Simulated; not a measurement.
**LiTaO3 (R3c): G0W0 on DFT+U starts**

Wanted: the sensitivity of G0W0 for LiTaO3 (R3c) to the U on Ta d.

Calculated with an electronic-structure code; G0W0 on a series of starts, plane waves, PAW.

## (1) Starting point

It takes space group R3c (No. 161, trigonal). The conventional cell has a = 5.154 Å, b = 5.154 Å, c = 13.783 Å, α = 90.00°, β = 90.00°, γ = 120.00°. Nearest to Li lie 6 O at 2.04 to 2.31 Å. Ta has 6 O at 1.91 to 2.07 Å nearest. O has 2 Ta at 1.91 to 2.07 Å and 2 Li at 2.04 to 2.31 Å nearest. Farther neighbours and most contacts between anions are not listed.

As a file:

```cif
data_structure
_symmetry_space_group_name_H-M 'R3c:H'
_symmetry_Int_Tables_number 161
_cell_length_a 5.1540
_cell_length_b 5.1540
_cell_length_c 13.7830
_cell_angle_alpha 90.000
_cell_angle_beta 90.000
_cell_angle_gamma 120.000
_cell_volume 317.08
loop_
_atom_site_label
_atom_site_type_symbol
_atom_site_symmetry_multiplicity
_atom_site_Wyckoff_symbol
_atom_site_fract_x
_atom_site_fract_y
_atom_site_fract_z
_atom_site_occupancy
Li1 Li 6 a 0.66667 0.33333 0.05253 1
Ta1 Ta 6 a 0.66667 0.33333 0.33243 1
O1 O 18 b 0.01004 0.38280 0.26353 1
```

The cell and positions come from the Crystallography Open Database and are kept as given unless a step says otherwise. Spin-orbit coupling is left out unless a step names it.

## (2) Start PBE

G0W0 replaces the xc potential by the self-energy, built once from these orbitals. Only a window of levels is corrected, while the sums run over the empty bands that the input names. This step takes PAW set soft_1 files.

This step: G0W0 on PBE, plane waves, PAW; PAW set soft_1.

Input file input.yaml:

```yaml
crystal:
  lattice:
    - [2.577, 1.4878316437, 4.5943333333]
    - [-2.577, 1.4878316437, 4.5943333333]
    - [0.0, -2.9756632874, 4.5943333333]
  atoms:
    - { symbol: Li, position: [0.2808, 0.2808, 0.2808] }
    - { symbol: Li, position: [0.7808, 0.7808, 0.7808] }
    - { symbol: Ta, position: [0.0009, 0.0009, 0.0009] }
    - { symbol: Ta, position: [0.5009, 0.5009, 0.5009] }
    - { symbol: O, position: [0.11927, 0.3637, 0.72643] }
    - { symbol: O, position: [0.72643, 0.11927, 0.3637] }
    - { symbol: O, position: [0.3637, 0.72643, 0.11927] }
    - { symbol: O, position: [0.22643, 0.8637, 0.61927] }
    - { symbol: O, position: [0.8637, 0.61927, 0.22643] }
    - { symbol: O, position: [0.61927, 0.22643, 0.8637] }
kpoints:
  mp_grid: { grid: [4, 4, 4] }
hamiltonian:
  xc: pbe
  pseudopotentials: { kind: paw, paw: { folder: soft_1 } }
scf:
  occupations: { method: fixed }
gw:
  n_empty_bands: 440
  ecut_chi: 150.0
  qp_bands: [v3, c3]
  qp_kpoints: band_edges
  screening: { model: contour_deformation }
```

Command:

```sh
$ dft run input.yaml --threads 2 --pin off --max-ram 73728MiB --backend cuda --events-out ev --progress --plain --runs-dir out --devices 1 --max-vram 13GiB
```

Numbers of over 12 decimals in the logs are rounded to 6 here.

Log:

```text
GPUs: using 1 of 1 available (devices: 1).
Engine: dft, x86_64-unknown-linux-gnu
Pseudopotentials: kind: paw
Pseudopotential: Li, paw, valence charge 3, recommended cutoff 420 eV (normal), soft_1/Li.paw
Pseudopotential: Ta, paw, valence charge 13, recommended cutoff 420 eV (normal), soft_1/Ta.paw
Pseudopotential: O, paw, valence charge 6, recommended cutoff 420 eV (normal), soft_1/O.paw
Functional definition: PBE
  parameter kappa = 0.804
  parameter beta = 0.066725
  exchange = pbe_x(kappa = kappa, mu = beta*pi^2/3)
  correlation = pbe_c(beta = beta)
device memory: the entry about to start is reckoned to put 1.7 GiB on a device that reports 52.8 GiB free (of which the cap on the GPU budget leaves the run 13.0 GiB)
GPU FFT provider: cuFFT
GPU libraries: cuBLAS 13.8.2, cuFFT 12.4.0, cuSOLVER 12.3.4
Crystal: 10 atoms, lattice volume = 105.692 Å³
Basis set: ecut = 420 eV, 2079 PW (Γ)
Bands: 44, of which v1, the nominal top of the filled ones, is band 34 counted from 1 (33 counted from 0)
Symmetry: 6 space group operations
Space group: R3c (ITA 161), of the structure as read, at distance tolerance 4.7e-5 Å
k-points: 13 of 64 (time reversal used)
Non-local potential: Li, projectors of the file, l = 0: 3, l = 1: 2, l = 2: 1
Non-local potential: Ta, projectors of the file, l = 0: 3, l = 1: 2, l = 2: 2, l = 3: 1
Non-local potential: O, projectors of the file, l = 0: 2, l = 1: 2, l = 2: 1
PAW form: soft (Blöchl's): semilocal exchange-correlation on the pseudo side does not see the compensation charge
PAW one-centre angular grid: Li, 110 points (default); XC on 96 Gauss nodes
PAW one-centre angular grid: Ta, 590 points (default); XC on 64 Gauss nodes
PAW one-centre angular grid: O, 110 points (default); XC on 64 Gauss nodes
Initial density: superposition of atomic densities (chi_scale 0.1, normalization cell, long waves kept (reshape's long-wave potential 0.00 eV rms))
Initial wavefunctions: pseudopotential atomic-orbital guess
GPU buffer pool allocated for 64000 grid points (all kernels)
GPU transforms: local potential and band sums: pruned to the plane-wave sphere, on 40×40×40
Functional: x = pbe(κ = 0.804, μ = 0.219515), c = pbe(β = 0.066725)
SCF iter   1: F=—  HF=-23693.424756 eV  |F-HF|=—  |Δ(HF+E_count)|=         —  Δρ=7.11e-2  dr2=4.41e0  ethr=3.10e-3  ⟨swp⟩=4.0  Hψ=2012  notcnv=0  defer=60
preconditioner: auto → Resta (q_TF=auto, 2.535 Å⁻¹)  ε∞=4.8  [insulator: Δε(μ)=4.406 eV  Ē_g=12.879 eV  n_scr=26 (ndim 8)  ℏωp=25.0 eV  f_vac=0.000  ε∞_Penn≈4.8]
SCF iter   2: F=—  HF=-23692.786778 eV  |F-HF|=—  |Δ(HF+E_count)|=   6.38e-1  Δρ=3.50e-2  dr2=7.35e-1  ethr=3.10e-3  ⟨swp⟩=2.2  Hψ=999  notcnv=0  defer=78
SCF iter   3: F=—  HF=-23692.769873 eV  |F-HF|=—  |Δ(HF+E_count)|=   1.69e-2  Δρ=1.65e-2  dr2=2.41e-1  ethr=1.08e-3  ⟨swp⟩=2.0  Hψ=777  notcnv=0  defer=103
SCF iter   4: F=—  HF=-23692.787127 eV  |F-HF|=—  |Δ(HF+E_count)|=   1.73e-2  Δρ=2.74e-3  dr2=6.74e-3  ethr=3.55e-4  ⟨swp⟩=2.9  Hψ=978  notcnv=0  defer=104
SCF iter   5: F=—  HF=-23692.793231 eV  |F-HF|=—  |Δ(HF+E_count)|=   6.10e-3  Δρ=5.15e-4  dr2=4.01e-4  ethr=9.91e-6  ⟨swp⟩=2.0  Hψ=784  notcnv=0  defer=104
SCF iter   6: F=—  HF=-23692.793680 eV  |F-HF|=—  |Δ(HF+E_count)|=   4.49e-4  Δρ=1.13e-4  dr2=1.68e-5  ethr=5.89e-7  ⟨swp⟩=2.0  Hψ=934  notcnv=0  defer=85
SCF iter   7: F=—  HF=-23692.793704 eV  |F-HF|=—  |Δ(HF+E_count)|=   2.38e-5  Δρ=2.83e-5  dr2=8.96e-7  ethr=2.47e-8  ⟨swp⟩=2.1  Hψ=869  notcnv=0  defer=50
SCF iter   8: F=-23692.793706 eV  HF=-23692.793706 eV  |F-HF|=4.20e-8  |Δ(HF+E_count)|=   1.42e-6  Δρ=5.99e-6  dr2=3.40e-8  ethr=1.47e-10  ⟨swp⟩=11.3  Hψ=2212  notcnv=0
SCF 1 converged in 8 iterations: F = -23692.793706 eV  dr2 = 3.40e-8
[...]
device memory: the entry about to start is reckoned to put 2.1 GiB on a device that reports 52.8 GiB free (of which the cap on the GPU budget leaves the run 13.0 GiB)
NSCF: frozen V_eff on 13 k-points
[...]
device memory: the entry about to start is reckoned to put 4.4 GiB on a device that reports 52.8 GiB free (of which the cap on the GPU budget leaves the run 13.0 GiB)
NSCF: frozen V_eff on 13 k-points
G₀W₀ screening: q 1/13
[... further progress lines ...]
device memory: the entry about to start is reckoned to put 0.7 GiB on a device that reports 50.3 GiB free (of which the cap on the GPU budget leaves the run 13.0 GiB)
NSCF: frozen V_eff on 1 k-points
device memory: the entry about to start is reckoned to put 0.7 GiB on a device that reports 50.3 GiB free (of which the cap on the GPU budget leaves the run 13.0 GiB)
NSCF: frozen V_eff on 1 k-points
device memory: the entry about to start is reckoned to put 0.7 GiB on a device that reports 50.3 GiB free (of which the cap on the GPU budget leaves the run 13.0 GiB)
NSCF: frozen V_eff on 1 k-points
SCF converged after 8 iterations
Free energy (F): -23692.793706 eV
Harris-Foulkes:  -23692.793706 eV  (|F-HF|=4.20e-8)
Internal energy: -23692.793706 eV  (E = F + TS)
E sigma→0 (E₀):  -23692.793706 eV
Fermi energy:    7.602100 eV
--- Per-component energies (eV) ---
  E_band       = -594.117077
  E_kinetic    = 1824.003518
  E_local      = -3994.780695  (includes V_loc(G=0)·N_el)
  E_nonlocal   = 257.660452
  E_hartree    = 1429.907936
  E_xc         = -1089.230898
  E_vxc        = -1037.358235  (∫ρ·V_xc dr)
  E_paw        = -17635.934338  (= ΣΔE_a)
  E_vpaw       = -503.463433  (= ΣTr[D̂ρ^β])
  E_aug_tail   = 0.005275  (compensation charges beyond the density's cutoff)
  E_ewald      = -4484.424955
  E_smearing   = -0.000000  (= −TS)
  E_closure    = -0.000000  (closes the sum)
  Σ components = -23692.793706   (vs F -23692.793706, Δ=0.00e0)
--- Band table (eV; the first three rows and the last of 13) ---
  k-point 0: bands = [... 30 lower, 7.1313, 7.2534, 7.6021, 7.6021, 11.5435, 11.5435, 11.8852, 13.5839, ... 6 higher]
  k-point 1: bands = [... 30 lower, 7.2116, 7.2704, 7.4366, 7.5451, 11.8096, 11.8537, 12.2561, 13.4928, ... 6 higher]
  k-point 2: bands = [... 30 lower, 7.2720, 7.2720, 7.3792, 7.3792, 12.3249, 12.3249, 12.9902, 12.9902, ... 6 higher]
  k-point 12: bands = [... 30 lower, 7.3241, 7.3241, 7.3241, 7.3241, 12.8998, 12.8998, 13.1870, 13.1870, ... 6 higher]
--- G₀W₀: contour deformation, 6 samples at zero and on the imaginary axis and 1 off it, 64 q-points, 440 empty bands' worth ---
  eigenvalues of the whole cell's RPA ε∞ on this k-mesh (on a slab, of 1 + 4πα/V) = 4.7329, 4.7329, 4.8138; static W/v taken at q = 0 is 0.210144
  gw.qp_kpoints: band_edges: 13 of 13 stored k-points solved, in 1 pass; an edge of the gap read off the rows below is read off those points alone
    ik  band        ε_KS         Σx   Σc(E_QP)       V_xc       Z   E_QP_lin       E_QP  E_QP is
     0    32      7.2534   -26.0033     4.3141   -20.9946  0.7501     6.5517     6.5588  root
     0    33      7.6021   -26.0353     4.5258   -20.8372  0.7450     6.9229     6.9297  root
     0    34      7.6021   -26.0353     4.5258   -20.8372  0.7450     6.9229     6.9297  root
     0    35     11.5435   -13.6341    -4.6608   -19.1255  0.7976    12.3818    12.3740  root
     0    36     11.5435   -13.6341    -4.6608   -19.1255  0.7976    12.3818    12.3740  root
     0    37     11.8852   -13.9339    -4.5893   -19.3567  0.7921    12.7270    12.7188  root
     1    32      7.2704   -25.8417     4.5460   -20.5757  0.7445     6.5421     6.5504  root
     1    33      7.4366   -25.6918     4.5719   -20.4225  0.7419     6.7314     6.7391  root
     1    34      7.5451   -25.9770     4.5480   -20.7514  0.7437     6.8604     6.8675  root
     1    35     11.8096   -13.9395    -4.6550   -19.4441  0.7936    12.6676    12.6591  root
     1    36     11.8537   -13.7537    -4.6587   -19.2616  0.7939    12.7114    12.7029  root
     1    37     12.2561   -14.2563    -4.7034   -19.8462  0.7869    13.1528    13.1426  root
     2    32      7.2720   -25.9175     4.6021   -20.5957  0.7438     6.5440     6.5523  root
     2    33      7.3792   -25.7567     4.5834   -20.4733  0.7416     6.6714     6.6793  root
[...]
12    33      7.3241   -25.7416     4.5810   -20.4519  0.7420     6.6073     6.6154  root
    12    34      7.3241   -25.7416     4.5810   -20.4519  0.7420     6.6073     6.6154  root
    12    35     12.8998   -13.8800    -4.9356   -19.7099  0.7805    13.8058    13.7940  root
    12    36     12.8998   -13.8800    -4.9356   -19.7099  0.7805    13.8058    13.7940  root
    12    37     13.1870   -15.0251    -4.9661   -20.9805  0.7703    14.1921    14.1762  root
```

It took 43 s on 1 × NVIDIA H100 80GB HBM3 (shared by 6 runs) with 2 threads of AMD EPYC 7R13 (Zen 3), shared host; peak memory 1.7 GiB.

Numbers from this step:

```
bands summed                                 : 474
RPA ε∞ on this mesh (eigenvalues)            : 4.733, 4.733, 4.814
plane waves in the screening matrix          : 453
q-points in the mesh                         : 64
G0W0 gap on the mesh                         : 5.444 eV
k of the valence top                         : 0, 0, 0
k of the conduction bottom                   : 0, 0, 0
starting gap on the mesh                     : 3.941 eV
Z at the valence top                         : 0.7450
Z at the conduction bottom                   : 0.7976
least direct G0W0 gap on the computed points : 5.444 eV
```

The gap on the mesh goes from 3.94 eV to 5.44 eV, a correction of +1.50 eV. Between the two edge states, bare exchange in place of the xc potential would open the gap by 10.69 eV, and correlation takes back 9.19 eV.

## (3) Start PBE+U(Ta-d,3)

A Hubbard term shifts the chosen shell in the start, and with it the screening and the orbitals.

This step: G0W0 on PBE+U, plane waves, PAW; PAW set soft_1.

Changes to input.yaml since step 2:

```diff
@@ -20,2 +20,5 @@
   xc: pbe
+  hubbard:
+    projectors: ortho-atomic
+    sites: [{ species: Ta, l: d, u_eff: 3.0 }]
   pseudopotentials: { kind: paw, paw: { folder: soft_1 } }
```

Log:

```text
GPUs: using 1 of 1 available (devices: 1).
[...]
GPU FFT provider: cuFFT
GPU libraries: cuBLAS 13.8.2, cuFFT 12.4.0, cuSOLVER 12.3.4
Crystal: 10 atoms, lattice volume = 105.692 Å³
Basis set: ecut = 420 eV, 2079 PW (Γ)
Bands: 44, of which v1, the nominal top of the filled ones, is band 34 counted from 1 (33 counted from 0)
[... 1 set-up line left out ...]
[...]
k-points: 13 of 64 (time reversal used)
[...]
GPU buffer pool allocated for 64000 grid points (all kernels)
[...]
SCF iter   1: F=—  HF=-23687.584247 eV  |F-HF|=—  |Δ(HF+E_count)|=         —  Δρ=8.00e-2  dr2=5.88e0  ethr=3.10e-3  ⟨swp⟩=4.0  Hψ=2024  notcnv=0  defer=56
[...]
SCF iter   8: F=-23686.697363 eV  HF=-23686.697363 eV  |F-HF|=4.92e-8  |Δ(HF+E_count)|=   1.24e-6  Δρ=5.81e-6  dr2=3.23e-8  ethr=1.47e-10  ⟨swp⟩=10.3  Hψ=2514  notcnv=0
SCF 1 converged in 8 iterations: F = -23686.697363 eV  dr2 = 3.23e-8
[...]
Occupation matrices written to <dir>
[...]
0    32      7.3993   -26.0633     4.3224   -20.9368  0.7566     6.5863     6.5953  root
     0    33      7.7401   -26.0880     4.5316   -20.7949  0.7518     6.9704     6.9786  root
     0    34      7.7401   -26.0880     4.5316   -20.7949  0.7518     6.9704     6.9786  root
     0    35     12.0354   -13.4490    -4.6460   -18.4190  0.8010    12.3605    12.3594  root
     0    36     12.0354   -13.4490    -4.6460   -18.4190  0.8010    12.3605    12.3594  root
     0    37     12.3379   -13.6899    -4.5904   -18.6564  0.7961    12.7156    12.7141  root
     1    32      7.4043   -25.9014     4.5437   -20.5412  0.7516     6.5779     6.5878  root
     1    33      7.5818   -25.7699     4.5770   -20.3981  0.7492     6.7776     6.7870  root
[...]
12    34      7.4638   -25.8138     4.5831   -20.4249  0.7493     6.6483     6.6581  root
    12    35     13.2573   -13.6280    -4.8906   -19.0515  0.7867    13.7939    13.7903  root
    12    36     13.2573   -13.6280    -4.8906   -19.0515  0.7867    13.7939    13.7903  root
    12    37     13.5678   -14.8279    -4.9310   -20.3858  0.7766    14.2002    14.1946  root
[key lines of the parts left out:]
SCF converged after 8 iterations
Free energy (F): -23686.697363 eV
Fermi energy:    7.740101 eV
```

It took 42 s on 1 × NVIDIA H100 80GB HBM3 (shared by 6 runs) with 2 threads; peak memory 1.7 GiB.

Numbers from this step:

| Property | Result |
| --- | --- |
| bands summed | 474 |
| RPA ε∞ on this mesh (eigenvalues) | 4.455, 4.455, 4.509 |
| plane waves in the screening matrix | 453 |
| q-points in the mesh | 64 |
| G0W0 gap on the mesh | 5.381 eV |
| k of the valence top | 0, 0, 0 |
| k of the conduction bottom | 0, 0, 0 |
| starting gap on the mesh | 4.295 eV |
| Z at the valence top | 0.7518 |
| Z at the conduction bottom | 0.8010 |
| least direct G0W0 gap on the computed points | 5.381 eV |

Against the run with 4×4×4 mesh, 440 empty bands, screening to 150 eV, PAW set soft_1 files on PBE, the gap moves by −0.06 eV, while the start moved by +0.35 eV.

## (4) Start PBE+U(Ta-d,6)

Changes to input.yaml since step 3:

```diff
@@ -22,3 +22,3 @@
     projectors: ortho-atomic
-    sites: [{ species: Ta, l: d, u_eff: 3.0 }]
+    sites: [{ species: Ta, l: d, u_eff: 6.0 }]
   pseudopotentials: { kind: paw, paw: { folder: soft_1 } }
```

Log:

```text
GPUs: using 1 of 1 available (devices: 1).
[...]
GPU FFT provider: cuFFT
GPU libraries: cuBLAS 13.8.2, cuFFT 12.4.0, cuSOLVER 12.3.4
Crystal: 10 atoms, lattice volume = 105.692 Å³
Basis set: ecut = 420 eV, 2079 PW (Γ)
Bands: 44, of which v1, the nominal top of the filled ones, is band 34 counted from 1 (33 counted from 0)
[... 1 set-up line left out ...]
[...]
k-points: 13 of 64 (time reversal used)
[...]
1    33      7.7408   -25.8603     4.5792   -20.3726  0.7574     6.8209     6.8322  root
[...]
12    34      7.6168   -25.8952     4.5807   -20.3953  0.7575     6.6859     6.6976  root
    12    35     13.6876   -13.3078    -4.8397   -18.2379  0.7940    13.7782    13.7780  root
    12    36     13.6876   -13.3078    -4.8397   -18.2379  0.7940    13.7782    13.7780  root
    12    37     14.0280   -14.5996    -4.8949   -19.6646  0.7837    14.1985    14.1981  root
[key lines of the parts left out:]
SCF converged after 8 iterations
Free energy (F): -23680.801314 eV
Fermi energy:    7.891914 eV
```

Wall time 35 s (1 × NVIDIA H100 80GB HBM3 (shared by 6 runs) with 2 threads); peak memory 1.7 GiB; 48 s of CPU time.

Numbers from this step:

```
bands summed                                 : 474
RPA ε∞ on this mesh (eigenvalues)            : 4.180, 4.180, 4.212
plane waves in the screening matrix          : 453
G0W0 gap on the mesh                         : 5.312 eV
k of the valence top                         : 0, 0, 0
k of the conduction bottom                   : 0, 0, 0
starting gap on the mesh                     : 4.739 eV
least direct G0W0 gap on the computed points : 5.312 eV
```

Against the run with 4×4×4 mesh, 440 empty bands, screening to 150 eV, PAW set soft_1 files on PBE+U(Ta-d,3), the gap moves by −0.07 eV, while the start moved by +0.44 eV.

## (5) Start PBE+U(Ta-d,10)

Changes to input.yaml since step 4:

```diff
@@ -22,3 +22,3 @@
     projectors: ortho-atomic
-    sites: [{ species: Ta, l: d, u_eff: 6.0 }]
+    sites: [{ species: Ta, l: d, u_eff: 10.0 }]
   pseudopotentials: { kind: paw, paw: { folder: soft_1 } }
```

Log:

```text
GPUs: using 1 of 1 available (devices: 1).
[...]
GPU FFT provider: cuFFT
GPU libraries: cuBLAS 13.8.2, cuFFT 12.4.0, cuSOLVER 12.3.4
Crystal: 10 atoms, lattice volume = 105.692 Å³
Basis set: ecut = 420 eV, 2079 PW (Γ)
Bands: 44, of which v1, the nominal top of the filled ones, is band 34 counted from 1 (33 counted from 0)
[... 1 set-up line left out ...]
[...]
k-points: 13 of 64 (time reversal used)
[...]
1    33      7.9709   -25.9988     4.5771   -20.3375  0.7694     6.8728     6.8867  root
[...]
12    34      7.8384   -26.0165     4.5698   -20.3522  0.7695     6.7297     6.7440  root
    12    35     14.3987   -12.7055    -4.7513   -16.8347  0.8056    13.7803    13.7766  root
    12    36     14.3987   -12.7055    -4.7513   -16.8347  0.8056    13.7803    13.7766  root
    12    37     14.7974   -14.2501    -4.8420   -18.4756  0.7943    14.1848    14.1809  root
[key lines of the parts left out:]
SCF converged after 9 iterations
Free energy (F): -23673.321226 eV
Fermi energy:    8.115332 eV
```

Wall time 27 s (1 × NVIDIA H100 80GB HBM3 (shared by 6 runs) with 2 threads); peak memory 1.7 GiB; 36 s of CPU time.

This step gave:

| Property | Result |
| --- | --- |
| bands summed | 474 |
| RPA ε∞ on this mesh (eigenvalues) | 3.833, 3.833, 3.849 |
| plane waves in the screening matrix | 453 |
| G0W0 gap on the mesh | 5.221 eV |
| k of the valence top | 0, 0, 0 |
| k of the conduction bottom | 0, 0, 0 |
| starting gap on the mesh | 5.510 eV |
| least direct G0W0 gap on the computed points | 5.221 eV |

Against the run with 4×4×4 mesh, 440 empty bands, screening to 150 eV, PAW set soft_1 files on PBE+U(Ta-d,6), the gap moves by −0.09 eV, while the start moved by +0.77 eV.

## (6) The series

All with 4×4×4 mesh, 440 empty bands, screening to 150 eV, PAW set soft_1 files. Times are wall times on 1 × NVIDIA H100 80GB HBM3 (shared by 6 runs) with 2 threads of AMD EPYC 7R13 (Zen 3), shared host, good to a factor of about two.

```
U on Ta d (eV)  starting gap (eV)  G0W0 gap (eV)  shift (eV)  mean RPA ε∞  time
             0               3.94           5.44       +1.50         4.76  43 s
             3               4.30           5.38       +1.09         4.47  42 s
             6               4.74           5.31       +0.57         4.19  35 s
            10               5.51           5.22       −0.29         3.84  27 s
```

## (7) Outcome

```yaml
pbe: start 3.94 eV, G0W0 5.44 eV
pbe_u_ta_d_3: start 4.30 eV, G0W0 5.38 eV
pbe_u_ta_d_6: start 4.74 eV, G0W0 5.31 eV
pbe_u_ta_d_10: start 5.51 eV, G0W0 5.22 eV
known_limits: not at the basis limit; no spin-orbit coupling
```

**Reading.** From 0 to 10 eV the starting gap changes by +1.57 eV and the G0W0 gap by −0.22 eV, while the mean ε∞ goes from 4.76 to 3.84. The correction changes sign near 8.66 eV, where start and G0W0 agree at about 5.25 eV. Bands and cutoff are finite, so the gap is not at the basis limit. The miss can reach some tenths of an eV and take either sign; the mesh is an error of its own. The many-body steps are scalar-relativistic: spin-orbit coupling is not in them.

[Paths, hosts, dates, memory and timing lines, banners, echoed tables and standing remarks are left out of the program output.]

[Logs are printed without paths, hosts, clocks, repeated set-up lines and the standing remarks that a program may print on its own settings, such as how far it seeks lower states.]

[Runs of the session that timed out or met a known fault of the program may be left out.]

[Cells called generated may have been cut or substituted from an entry of the Crystallography Open Database or the Materials Project.]

[Hosts, paths, dates, database ids (printed as entryN), source tags and the programs' standing remarks are cut or masked in the printed files.]
